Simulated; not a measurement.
# H_i (bond centre, by S) (+1) in a 48-atom cell of LaS2 (P2_1/c)

Aim: the structure, spin and electronic states of H_i (bond centre, by S) in LaS2 (P2_1/c) with charge +1. The model is a cell of 48 host atoms with 1 H put in.

Method: plane-wave PAW DFT, PBEsol; relaxation and single points of a defect supercell at fixed charge in a uniform background.

### 1. The structure

The cell holds 49 atoms: 16 La, 32 S and 1 H. Its edges and angles: a = 12.130 Å, b = 12.155 Å, c = 12.130 Å, α = 96.2°, β = 140.8°, γ = 96.7°. It derives from LaS2 (space group P2_1/c). Nearest the centre at fractional (0.250, 0.250, 0.000): H49 at 0.00 Å, S29 at 1.07 Å, S21 at 1.07 Å, La9 at 2.74 Å, La1 at 2.74 Å, S41 at 3.29 Å, S33 at 3.29 Å, S25 at 3.47 Å. The cell carries charge +1.

Screening for the image-charge correction: ε∞ = principal values (8.03, 9.13, 10.73), ε0 = principal values (16.63, 20.71, 22.42), computed on the host (DFPT, PBEsol).

The cell's shortest repeat is 8.1 Å.

### 2. Relaxing the atoms, PBEsol

Each atom starts 0.05 Å or so off its site in a random direction: a symmetric start keeps its symmetry, and would miss off-centre moves and Jahn–Teller distortions. Forces are taken at the zone centre alone. The cell holds 1 electron fewer than the neutral one, with a uniform background that keeps it neutral on the whole.

Contents of qp1.relax/input.yaml:

```yaml
crystal:
  lattice:
    - [-8.10155583, 4.07306162, 8.05640467]
    - [8.11194877, -4.07306162, 8.08463659]
    - [8.10155583, 4.07306162, -8.05640467]
  atoms:
    - { symbol: La, position: [0.32793804, 0.04663216, 0.00461725] }
    - { symbol: La, position: [0.32793804, 0.54663216, 0.50461725] }
    - { symbol: La, position: [0.82793804, 0.04663216, 0.50461725] }
    - { symbol: La, position: [0.82793804, 0.54663216, 0.00461725] }
    - { symbol: La, position: [0.45798509, 0.20336784, 0.53130588] }
    - { symbol: La, position: [0.45798509, 0.70336784, 0.03130588] }
    - { symbol: La, position: [0.95798509, 0.20336784, 0.03130588] }
    - { symbol: La, position: [0.95798509, 0.70336784, 0.53130588] }
    - { symbol: La, position: [0.17206196, 0.45336784, 0.99538275] }
    - { symbol: La, position: [0.17206196, 0.95336784, 0.49538275] }
    - { symbol: La, position: [0.67206196, 0.45336784, 0.49538275] }
    - { symbol: La, position: [0.67206196, 0.95336784, 0.99538275] }
    - { symbol: La, position: [0.04201491, 0.29663216, 0.46869412] }
    - { symbol: La, position: [0.04201491, 0.79663216, 0.96869412] }
    - { symbol: La, position: [0.54201491, 0.29663216, 0.96869412] }
    - { symbol: La, position: [0.54201491, 0.79663216, 0.46869412] }
    - { symbol: S, position: [0.22522805, 0.05436594, 0.17263564] }
    - { symbol: S, position: [0.22522805, 0.55436594, 0.67263564] }
    - { symbol: S, position: [0.72522805, 0.05436594, 0.67263564] }
    - { symbol: S, position: [0.72522805, 0.55436594, 0.17263564] }
    - { symbol: S, position: [0.1182697, 0.19563406, 0.92086211] }
    - { symbol: S, position: [0.1182697, 0.69563406, 0.42086211] }
    - { symbol: S, position: [0.6182697, 0.19563406, 0.42086211] }
    - { symbol: S, position: [0.6182697, 0.69563406, 0.92086211] }
    - { symbol: S, position: [0.27477195, 0.44563406, 0.82736436] }
    - { symbol: S, position: [0.27477195, 0.94563406, 0.32736436] }
    - { symbol: S, position: [0.77477195, 0.44563406, 0.32736436] }
    - { symbol: S, position: [0.77477195, 0.94563406, 0.82736436] }
    - { symbol: S, position: [0.3817303, 0.30436594, 0.07913789] }
    - { symbol: S, position: [0.3817303, 0.80436594, 0.57913789] }
    - { symbol: S, position: [0.8817303, 0.30436594, 0.57913789] }
    - { symbol: S, position: [0.8817303, 0.80436594, 0.07913789] }
    - { symbol: S, position: [0.31813334, 0.36945127, 0.31271023] }
    - { symbol: S, position: [0.31813334, 0.86945127, 0.81271023] }
    - { symbol: S, position: [0.81813334, 0.36945127, 0.81271023] }
    - { symbol: S, position: [0.81813334, 0.86945127, 0.31271023] }
    - { symbol: S, position: [0.44325896, 0.38054873, 0.69868207] }
    - { symbol: S, position: [0.44325896, 0.88054873, 0.19868207] }
    - { symbol: S, position: [0.94325896, 0.38054873, 0.19868207] }
    - { symbol: S, position: [0.94325896, 0.88054873, 0.69868207] }
    - { symbol: S, position: [0.18186666, 0.13054873, 0.68728977] }
    - { symbol: S, position: [0.18186666, 0.63054873, 0.18728977] }
    - { symbol: S, position: [0.68186666, 0.13054873, 0.18728977] }
    - { symbol: S, position: [0.68186666, 0.63054873, 0.68728977] }
    - { symbol: S, position: [0.05674104, 0.11945127, 0.30131793] }
    - { symbol: S, position: [0.05674104, 0.61945127, 0.80131793] }
    - { symbol: S, position: [0.55674104, 0.11945127, 0.80131793] }
    - { symbol: S, position: [0.55674104, 0.61945127, 0.30131793] }
    - { symbol: H, position: [0.25, 0.25, 0.0] }
  host:
    repeats: [1, 1, 1]
    atoms:
      - { symbol: La, position: [0.32793804, 0.04663216, 0.00461725] }
      - { symbol: La, position: [0.32793804, 0.54663216, 0.50461725] }
      # ... 46 more atoms of the perfect host
total_charge: 1
basis:
  ecutwfc: 420
  xc_grid: 2
hamiltonian:
  xc: pbesol
kpoints:
  mp_grid: { grid: [1, 1, 1] }
scf:
  occupations: { method: fixed }
  max_iter: 60
output:
  forces: true
  charged_corrections:
    epsilon: [[8.03, 0.0, 0.07], [0.0, 9.13, 0.0], [0.07, 0.0, 10.73]]
    static_epsilon: [[16.66, 0.0, -0.42], [0.0, 20.71, 0.0], [-0.42, 0.0, 22.39]]
    defect_position: [0.25, 0.25, 0.0]
relax:
  f_tol: 0.02
  max_steps: 80
  random_displacement: { amplitude: 0.05, seed: 7032 }
checkpoint:
  write: "../qp1.relax.run"
  compress: false
  write_wavefunctions: true
  write_every: 100000
```

Run with:

```sh
$ dft run input.yaml --threads 4 --pin off --max-ram 6594MiB --backend cpu --events-out ev --progress --plain --runs-dir out
```

Numbers of over 12 decimals in the logs are rounded to 6 here.

Output:

```text
[... repeated set-up lines and file paths are left out, and long positions are rounded to six places ...]
Engine: dft, aarch64-unknown-linux-gnu
Pseudopotentials: kind: paw
Pseudopotential: La, paw, valence charge 11, recommended cutoff 420 eV (normal), La.paw
Pseudopotential: S, paw, valence charge 6, recommended cutoff 420 eV (normal), S.paw
Pseudopotential: H, paw, valence charge 1, recommended cutoff 420 eV (normal), H.paw
Functional definition: PBEsol
  exchange = pbesol_x
  correlation = pbesol_c
Crystal: 49 atoms, lattice volume = 1065.931 Å³
Basis set: ecut = 420 eV, 20813 PW (Γ), exchange–correlation on 180×180×180 points (8 copies of the dense FFT grid, shifted against one another)
Bands: 233, of which v1, the nominal top of the filled ones, is band 184 counted from 1 (183 counted from 0)
Symmetry: 1 space group operations
k-points: 1
Non-local potential: La, projectors of the file, l = 0: 3, l = 1: 2, l = 2: 2, l = 3: 3
Non-local potential: S, projectors of the file, l = 0: 2, l = 1: 2, l = 2: 2
Non-local potential: H, projectors of the file, l = 0: 2, l = 1: 1
PAW form: soft (Blöchl's): semilocal exchange-correlation on the pseudo side does not see the compensation charge
PAW frozen core: La, regenerated for the run's functional, and the local potential with it (the file was generated under x = pbe(κ = 0.804, μ = 0.219515), c = pbe(β = 0.066725))
PAW frozen core: S, regenerated for the run's functional, and the local potential with it (the file was generated under x = pbe(κ = 0.804, μ = 0.219515), c = pbe(β = 0.066725))
PAW one-centre angular grid: La, 590 points (default); XC on 64 Gauss nodes
PAW one-centre angular grid: S, 110 points (default); XC on 64 Gauss nodes
PAW one-centre angular grid: H, 110 points (default); XC on 64 Gauss nodes
Initial density: superposition of atomic densities (neutral atoms scaled as one to the charged cell's electrons: chi_scale 0, normalization atom), corrected by the library's trained network
Initial wavefunctions: pseudopotential atomic-orbital guess
Functional: x = pbesol(κ = 0.804, μ = 0.123457), c = pbesol(β = 0.046)
SCF iter   1: F=—  HF=-127004.398797 eV  |F-HF|=—  |Δ(HF+E_count)|=         —  Δρ=7.82e-3  dr2=1.18e0  ethr=1.77e-3  ⟨swp⟩=5.0  Hψ=1052  notcnv=0  defer=46
preconditioner: auto → Resta (q_TF=auto, 2.285 Å⁻¹)  ε∞=4.9  [insulator: Δε(μ)=0.382 eV  Ē_g=10.497 eV  n_scr=218 (ndim 8)  ℏωp=20.8 eV  f_vac=0.000  ε∞_Penn≈4.9]
SCF iter   2: F=—  HF=-127004.157897 eV  |F-HF|=—  |Δ(HF+E_count)|=   2.41e-1  Δρ=3.42e-3  dr2=1.21e-1  ethr=3.20e-4  ⟨swp⟩=4.0  Hψ=420  notcnv=0  defer=47
SCF iter   3: F=—  HF=-127004.146223 eV  |F-HF|=—  |Δ(HF+E_count)|=   1.17e-2  Δρ=1.17e-3  dr2=1.07e-2  ethr=3.28e-5  ⟨swp⟩=4.0  Hψ=360  notcnv=0  defer=47
SCF iter   4: F=—  HF=-127004.146894 eV  |F-HF|=—  |Δ(HF+E_count)|=   6.71e-4  Δρ=2.80e-4  dr2=1.68e-3  ethr=2.90e-6  ⟨swp⟩=3.0  Hψ=375  notcnv=0  defer=47
SCF iter   5: F=—  HF=-127004.146563 eV  |F-HF|=—  |Δ(HF+E_count)|=   3.31e-4  Δρ=8.34e-5  dr2=1.13e-4  ethr=4.56e-7  ⟨swp⟩=2.0  Hψ=322  notcnv=0  defer=47
SCF iter   6: F=—  HF=-127004.146576 eV  |F-HF|=—  |Δ(HF+E_count)|=   1.28e-5  Δρ=2.64e-5  dr2=1.30e-5  ethr=3.07e-8  ⟨swp⟩=2.0  Hψ=356  notcnv=0  defer=47
SCF iter   7: F=-127004.146576 eV  HF=-127004.146576 eV  |F-HF|=5.71e-7  |Δ(HF+E_count)|=   1.82e-7  Δρ=6.92e-6  dr2=1.03e-6  ethr=2.72e-9  ⟨swp⟩=4.0  Hψ=773  notcnv=0
SCF 1 converged in 7 iterations: F = -127004.146576 eV  dr2 = 1.03e-6
  greatest PAW one-centre occupation: 0.972 electrons in one spin orbital (limit 2), on the La atom at site 1 (counted from 0), in its partial waves of l = 0
relax step   1: F+E_penalty+E_count = -127004.14657579 eV  Δ(F+E_penalty+E_count) = +0.000e0 eV  max|allowed force component| = 2.090e1 eV/Å  Δτ_max = 0.0000 Å  (7 SCF iters, dr2 threshold 1.00e-5 eV, accepted)
[... the SCF cycles and remarks between the steps are left out from here to the last step ...]
relax step   2: F+E_penalty+E_count = -127009.53213323 eV  Δ(F+E_penalty+E_count) = -5.386e0 eV  max|allowed force component| = 9.594e0 eV/Å  Δτ_max = 0.1949 Å  (6 SCF iters, dr2 threshold 1.00e-4 eV, accepted)
relax step   3: F+E_penalty+E_count = -127012.87067759 eV  Δ(F+E_penalty+E_count) = -3.339e0 eV  max|allowed force component| = 3.289e0 eV/Å  Δτ_max = 0.1940 Å  (6 SCF iters, dr2 threshold 1.00e-4 eV, accepted)
relax step   4: F+E_penalty+E_count = -127013.74001990 eV  Δ(F+E_penalty+E_count) = -8.693e-1 eV  max|allowed force component| = 1.046e0 eV/Å  Δτ_max = 0.2000 Å  (6 SCF iters, dr2 threshold 1.00e-4 eV, accepted)
relax step   5: F+E_penalty+E_count = -127013.89882514 eV  Δ(F+E_penalty+E_count) = -1.588e-1 eV  max|allowed force component| = 6.004e-1 eV/Å  Δτ_max = 0.2000 Å  (6 SCF iters, dr2 threshold 1.00e-4 eV, accepted)
relax step   6: F+E_penalty+E_count = -127013.97800242 eV  Δ(F+E_penalty+E_count) = -7.918e-2 eV  max|allowed force component| = 8.528e-1 eV/Å  Δτ_max = 0.0720 Å  (5 SCF iters, dr2 threshold 3.64e-5 eV, accepted)
relax step   7: F+E_penalty+E_count = -127014.06399439 eV  Δ(F+E_penalty+E_count) = -8.599e-2 eV  max|allowed force component| = 6.466e-1 eV/Å  Δτ_max = 0.1953 Å  (5 SCF iters, dr2 threshold 1.00e-4 eV, accepted)
relax step   8: F+E_penalty+E_count = -127014.08312448 eV  Δ(F+E_penalty+E_count) = -1.913e-2 eV  max|allowed force component| = 8.121e-1 eV/Å  Δτ_max = 0.1936 Å  (5 SCF iters, dr2 threshold 1.00e-4 eV, accepted)
relax step   9: F+E_penalty+E_count = -127014.09530312 eV  Δ(F+E_penalty+E_count) = -1.218e-2 eV  max|allowed force component| = 3.573e-1 eV/Å  Δτ_max = 0.2000 Å  (5 SCF iters, dr2 threshold 1.00e-4 eV, accepted)
relax step  10: F+E_penalty+E_count = -127014.16655543 eV  Δ(F+E_penalty+E_count) = -7.125e-2 eV  max|allowed force component| = 2.052e-1 eV/Å  Δτ_max = 0.1290 Å  (5 SCF iters, dr2 threshold 2.47e-5 eV, accepted)
relax step  11: F+E_penalty+E_count = -127014.17217062 eV  Δ(F+E_penalty+E_count) = -5.615e-3 eV  max|allowed force component| = 5.303e-2 eV/Å  Δτ_max = 0.0323 Å  (4 SCF iters, dr2 threshold 8.15e-6 eV, accepted)
relax step  12: F+E_penalty+E_count = -127014.17672421 eV  Δ(F+E_penalty+E_count) = -4.554e-3 eV  max|allowed force component| = 8.934e-2 eV/Å  Δτ_max = 0.0552 Å  (6 SCF iters, accepted)
relax step  13: F+E_penalty+E_count = -127014.19263665 eV  Δ(F+E_penalty+E_count) = -1.591e-2 eV  max|allowed force component| = 1.306e-1 eV/Å  Δτ_max = 0.1955 Å  (6 SCF iters, dr2 threshold 5.33e-7 eV, accepted)
relax step  14: F+E_penalty+E_count = -127014.21384395 eV  Δ(F+E_penalty+E_count) = -2.121e-2 eV  max|allowed force component| = 3.312e-1 eV/Å  Δτ_max = 0.1991 Å  (5 SCF iters, dr2 threshold 1.71e-5 eV, accepted)
relax step  15: F+E_penalty+E_count = -127014.25116196 eV  Δ(F+E_penalty+E_count) = -3.732e-2 eV  max|allowed force component| = 4.068e-1 eV/Å  Δτ_max = 0.1952 Å  (5 SCF iters, dr2 threshold 1.00e-4 eV, accepted)
relax step  16: F+E_penalty+E_count = -127014.30054648 eV  Δ(F+E_penalty+E_count) = -4.938e-2 eV  max|allowed force component| = 3.825e-1 eV/Å  Δτ_max = 0.1951 Å  (5 SCF iters, dr2 threshold 1.00e-4 eV, accepted)
relax step  17: F+E_penalty+E_count = -127014.35212033 eV  Δ(F+E_penalty+E_count) = -5.157e-2 eV  max|allowed force component| = 2.129e-1 eV/Å  Δτ_max = 0.2000 Å  (5 SCF iters, dr2 threshold 1.00e-4 eV, accepted)
relax step  18: F+E_penalty+E_count = -127014.36807222 eV  Δ(F+E_penalty+E_count) = -1.595e-2 eV  max|allowed force component| = 5.228e-1 eV/Å  Δτ_max = 0.1952 Å  (5 SCF iters, dr2 threshold 1.40e-5 eV, accepted)
relax step  19: F+E_penalty+E_count = -127014.37956615 eV  Δ(F+E_penalty+E_count) = -1.149e-2 eV  max|allowed force component| = 3.615e-1 eV/Å  Δτ_max = 0.0889 Å  (4 SCF iters, dr2 threshold 8.47e-5 eV, accepted)
relax step  20: F+E_penalty+E_count = -127014.38309525 eV  Δ(F+E_penalty+E_count) = -3.529e-3 eV  max|allowed force component| = 2.661e-1 eV/Å  Δτ_max = 0.0691 Å  (4 SCF iters, dr2 threshold 6.25e-5 eV, accepted)
relax step  21: F+E_penalty+E_count = -127014.39107645 eV  Δ(F+E_penalty+E_count) = -7.981e-3 eV  max|allowed force component| = 4.410e-2 eV/Å  Δτ_max = 0.0480 Å  (4 SCF iters, dr2 threshold 3.39e-5 eV, accepted)
relax step  22: F+E_penalty+E_count = -127014.39131091 eV  Δ(F+E_penalty+E_count) = -2.345e-4 eV  max|allowed force component| = 3.331e-2 eV/Å  Δτ_max = 0.0238 Å  (5 SCF iters, accepted)
relax step  23: F+E_penalty+E_count = -127014.39153546 eV  Δ(F+E_penalty+E_count) = -2.246e-4 eV  max|allowed force component| = 2.470e-2 eV/Å  Δτ_max = 0.0104 Å  (4 SCF iters, accepted)
SCF iter   1: F=—  HF=-127014.391909 eV  |F-HF|=—  |Δ(HF+E_count)|=         —  Δρ=1.11e-4  dr2=2.14e-4  ethr=1.61e-7  ⟨swp⟩=5.0  Hψ=593  notcnv=0  defer=47
SCF iter   2: F=—  HF=-127014.391860 eV  |F-HF|=—  |Δ(HF+E_count)|=   4.95e-5  Δρ=5.66e-5  dr2=3.28e-5  ethr=5.83e-8  ⟨swp⟩=2.0  Hψ=334  notcnv=0  defer=45
SCF iter   3: F=—  HF=-127014.391616 eV  |F-HF|=—  |Δ(HF+E_count)|=   2.43e-4  Δρ=1.54e-5  dr2=3.39e-6  ethr=8.92e-9  ⟨swp⟩=2.0  Hψ=301  notcnv=0  defer=44
SCF iter   4: F=—  HF=-127014.391616 eV  |F-HF|=—  |Δ(HF+E_count)|=   5.75e-7  Δρ=3.58e-6  dr2=2.06e-7  ethr=9.22e-10  ⟨swp⟩=2.0  Hψ=309  notcnv=0  defer=44
SCF iter   5: F=-127014.391616 eV  HF=-127014.391616 eV  |F-HF|=1.26e-8  |Δ(HF+E_count)|=  1.46e-10  Δρ=1.25e-6  dr2=2.72e-8  ethr=2.72e-11  ⟨swp⟩=5.0  Hψ=693  notcnv=0
SCF 24 converged in 5 iterations: F = -127014.391616 eV  dr2 = 2.72e-8
relax step  24: F+E_penalty+E_count = -127014.39161569 eV  Δ(F+E_penalty+E_count) = -8.023e-5 eV  max|allowed force component| = 1.316e-2 eV/Å  Δτ_max = 0.0037 Å  (5 SCF iters, accepted)
NSCF: frozen V_eff on 1 k-points
the band table was solved once a step of the walk had ended and its energy, with any forces and stress, was formed, with the checks that follow a solve (1405 applications of the Hamiltonian). They found nothing against the state; [...]
SCF converged after 5 iterations
Free energy (F): -127014.391616 eV
Harris-Foulkes:  -127014.391616 eV  (|F-HF|=1.26e-8)
Internal energy: -127014.391616 eV  (E = F + TS)
E sigma→0 (E₀):  -127014.391616 eV
Fermi energy:    9.597375 eV
--- Per-component energies (eV) ---
  E_band       = -229.642423
  E_kinetic    = 6513.353764
  E_local      = -7518.047348  (includes V_loc(G=0)·N_el)
  E_nonlocal   = 2488.919540
  E_hartree    = 2344.720262
  E_xc         = -5313.619896
  E_vxc        = -5183.861512  (∫ρ·V_xc dr)
  E_paw        = -103968.220419  (= ΣΔE_a)
  E_vpaw       = -1219.446433  (= ΣTr[D̂ρ^β])
  E_aug_tail   = -0.001041  (compensation charges beyond the density's cutoff)
  E_ewald      = -21566.191007
  E_core_change = 4.694529  (= ΣΔE_core)
  E_smearing   = -0.000000  (= −TS)
  E_closure    = 0.000000  (closes the sum)
  E_deformation_potential = 17.393916  (in the stress; not in F)
  Σ components = -127014.391616   (vs F -127014.391616, Δ=0.00e0)
--- Forces (eV/Å), atoms counted from 1 ---
  atom   1  La    -0.00039089    -0.00123108    -0.00180838
  atom   2  La     0.00109026    -0.00014705    -0.00033112
  [... 6 atoms left out ...]
  atom   9  La     0.00072950    -0.00067606    -0.00184439
  [... 7 atoms left out ...]
  atom  17  S     -0.00112646     0.00052245     0.00105838
  [... 3 atoms left out ...]
  atom  21  S      0.00038940     0.00087663    -0.00123151
  [... 1 atom left out ...]
  atom  23  S      0.00214848    -0.00182056    -0.00461514
  [... 1 atom left out ...]
  atom  25  S      0.00085434    -0.00158987    -0.00461246
  [... 3 atoms left out ...]
  atom  29  S     -0.00038037    -0.00133263     0.00230741
  [... 3 atoms left out ...]
  atom  33  S      0.00030183    -0.00097315     0.00015117
  [... 7 atoms left out ...]
  atom  41  S     -0.00076905     0.00074143     0.00009265
  [... 7 atoms left out ...]
  atom  49  H      0.00012015     0.00164581     0.00031656
  max |Σ_I F_I| component: 2.27e-5 eV/Å
--- Charged-cell corrections in eV (Makov–Payne, q = +1.000 e, ε = [[16.660, 0.000, -0.420], [0.000, 20.710, 0.000], [-0.420, 0.000, 22.390]]) ---
  F (periodic)     = -127014.391616  (uncorrected; the corrections below are reported, never added to it)
  E_corr1          = +0.096467  (monopole, q²α_M/2ε̄L, of the cell on which ε is isotropic)
  F Makov-Payne    = -127014.295149  (F + E_corr1; no measured alignment; for a localised charge, not one spread in a band: unchecked)
  no potential alignment in this run, which stands beside a crystal: run the host's input off dft write-host-input, and read the two finished runs by dft place-levels (neither reads a slab, a wire or a sheet, whose cell leaves a vacuum)
--- Band table (eV) ---
  k-point 0: bands = ["-22.2768", "-22.2592", "-22.2399", "-22.2283", [... 225 left out ...] "12.4425", "12.4468", "12.4547", "12.4642"]
--- Relaxed structure (24 steps of the walk, 24 accepted, 0 SCFs on fresh bases) ---
  F+E_penalty+E_count = -127014.39161569 eV   max|allowed force component| = 1.316e-2 eV/Å
  atoms:
    - { symbol: La, position: [0.312461, 0.042777, -0.005542] }
    - { symbol: La, position: [0.331661, 0.546669, 0.507623] }
    [... 6 atoms left out ...]
    - { symbol: La, position: [0.173546, 0.452988, 1.003257] }
    [... 7 atoms left out ...]
    - { symbol: S, position: [0.223529, 0.049849, 0.175040] }
    [... 3 atoms left out ...]
    - { symbol: S, position: [0.019835, 0.151641, 0.862905] }
    [... 1 atom left out ...]
    - { symbol: S, position: [0.628055, 0.206865, 0.423306] }
    [... 1 atom left out ...]
    - { symbol: S, position: [0.278444, 0.450085, 0.828197] }
    [... 3 atoms left out ...]
    - { symbol: S, position: [0.365766, 0.292431, 0.060861] }
    [... 3 atoms left out ...]
    - { symbol: S, position: [0.317124, 0.368011, 0.310083] }
    [... 7 atoms left out ...]
    - { symbol: S, position: [0.182712, 0.128694, 0.688409] }
    [... 7 atoms left out ...]
    - { symbol: H, position: [0.204160, 0.280231, -0.124291] }
```

The job ended after 99 s (4 threads of Arm Neoverse V2, shared host; peak memory 1.3 GiB).

The steps of the relaxation (22 of 24):

```tsv
step	energy less that of the first step (eV)	largest force component (eV/Å)
1	0.0000	20.9009
2	-5.3856	9.5937
3	-8.7241	3.2894
4	-9.5934	1.0457
5	-9.7522	0.6004
6	-9.8314	0.8528
8	-9.9365	0.8121
9	-9.9487	0.3573
10	-10.0200	0.2052
11	-10.0256	0.0530
12	-10.0301	0.0893
13	-10.0461	0.1306
14	-10.0673	0.3312
15	-10.1046	0.4068
16	-10.1540	0.3825
17	-10.2055	0.2129
19	-10.2330	0.3615
20	-10.2365	0.2661
21	-10.2445	0.0441
22	-10.2447	0.0333
23	-10.2450	0.0247
24	-10.2450	0.0132
```

The atoms that moved most (Å, from the sites as typed, ahead of the random displacement, the mean shift of all atoms taken out):

```tsv
atom	dx	dy	dz	length
H49	-0.394	-0.818	0.875	1.261
S21	-0.033	-0.459	-0.683	0.824
S26	0.011	0.231	0.143	0.272
La7	0.162	-0.008	-0.084	0.183
S29	-0.119	-0.092	-0.079	0.170
S27	0.022	0.150	0.051	0.160
S23	0.028	0.003	0.149	0.152
S19	-0.006	0.136	0.023	0.139
```

The largest force component ends at 0.0132 eV/Å, within the tolerance of 0.02 eV/Å. The energy fell by 10.25 eV, counted from the randomly displaced start.

Neighbours of H49 at the end:

```tsv
atom	distance (Å)
S29	1.396
S25	2.457
S21	2.462
S31	2.541
S41	2.586
La9	2.703
La15	3.256
La1	3.315
```

Among the atoms that came to bonding distance: S19–S21 2.16 Å (from 3.08).

(Continued in part 2 of 2.)

[Logs are printed without paths, hosts, clocks, repeated set-up lines and the standing remarks that a program may print on its own settings, such as how far it seeks lower states.]

[Hosts, paths, dates, database ids (printed as entryN), source tags and the programs' standing remarks are cut or masked in the printed files.]

[A defect's name tells the site on which it was built; relaxed atoms can leave that site.]

[For some hosts the program warned that the k-mesh of the response run may be too coarse for force constants and the static dielectric constant; such warnings are not shown here.]
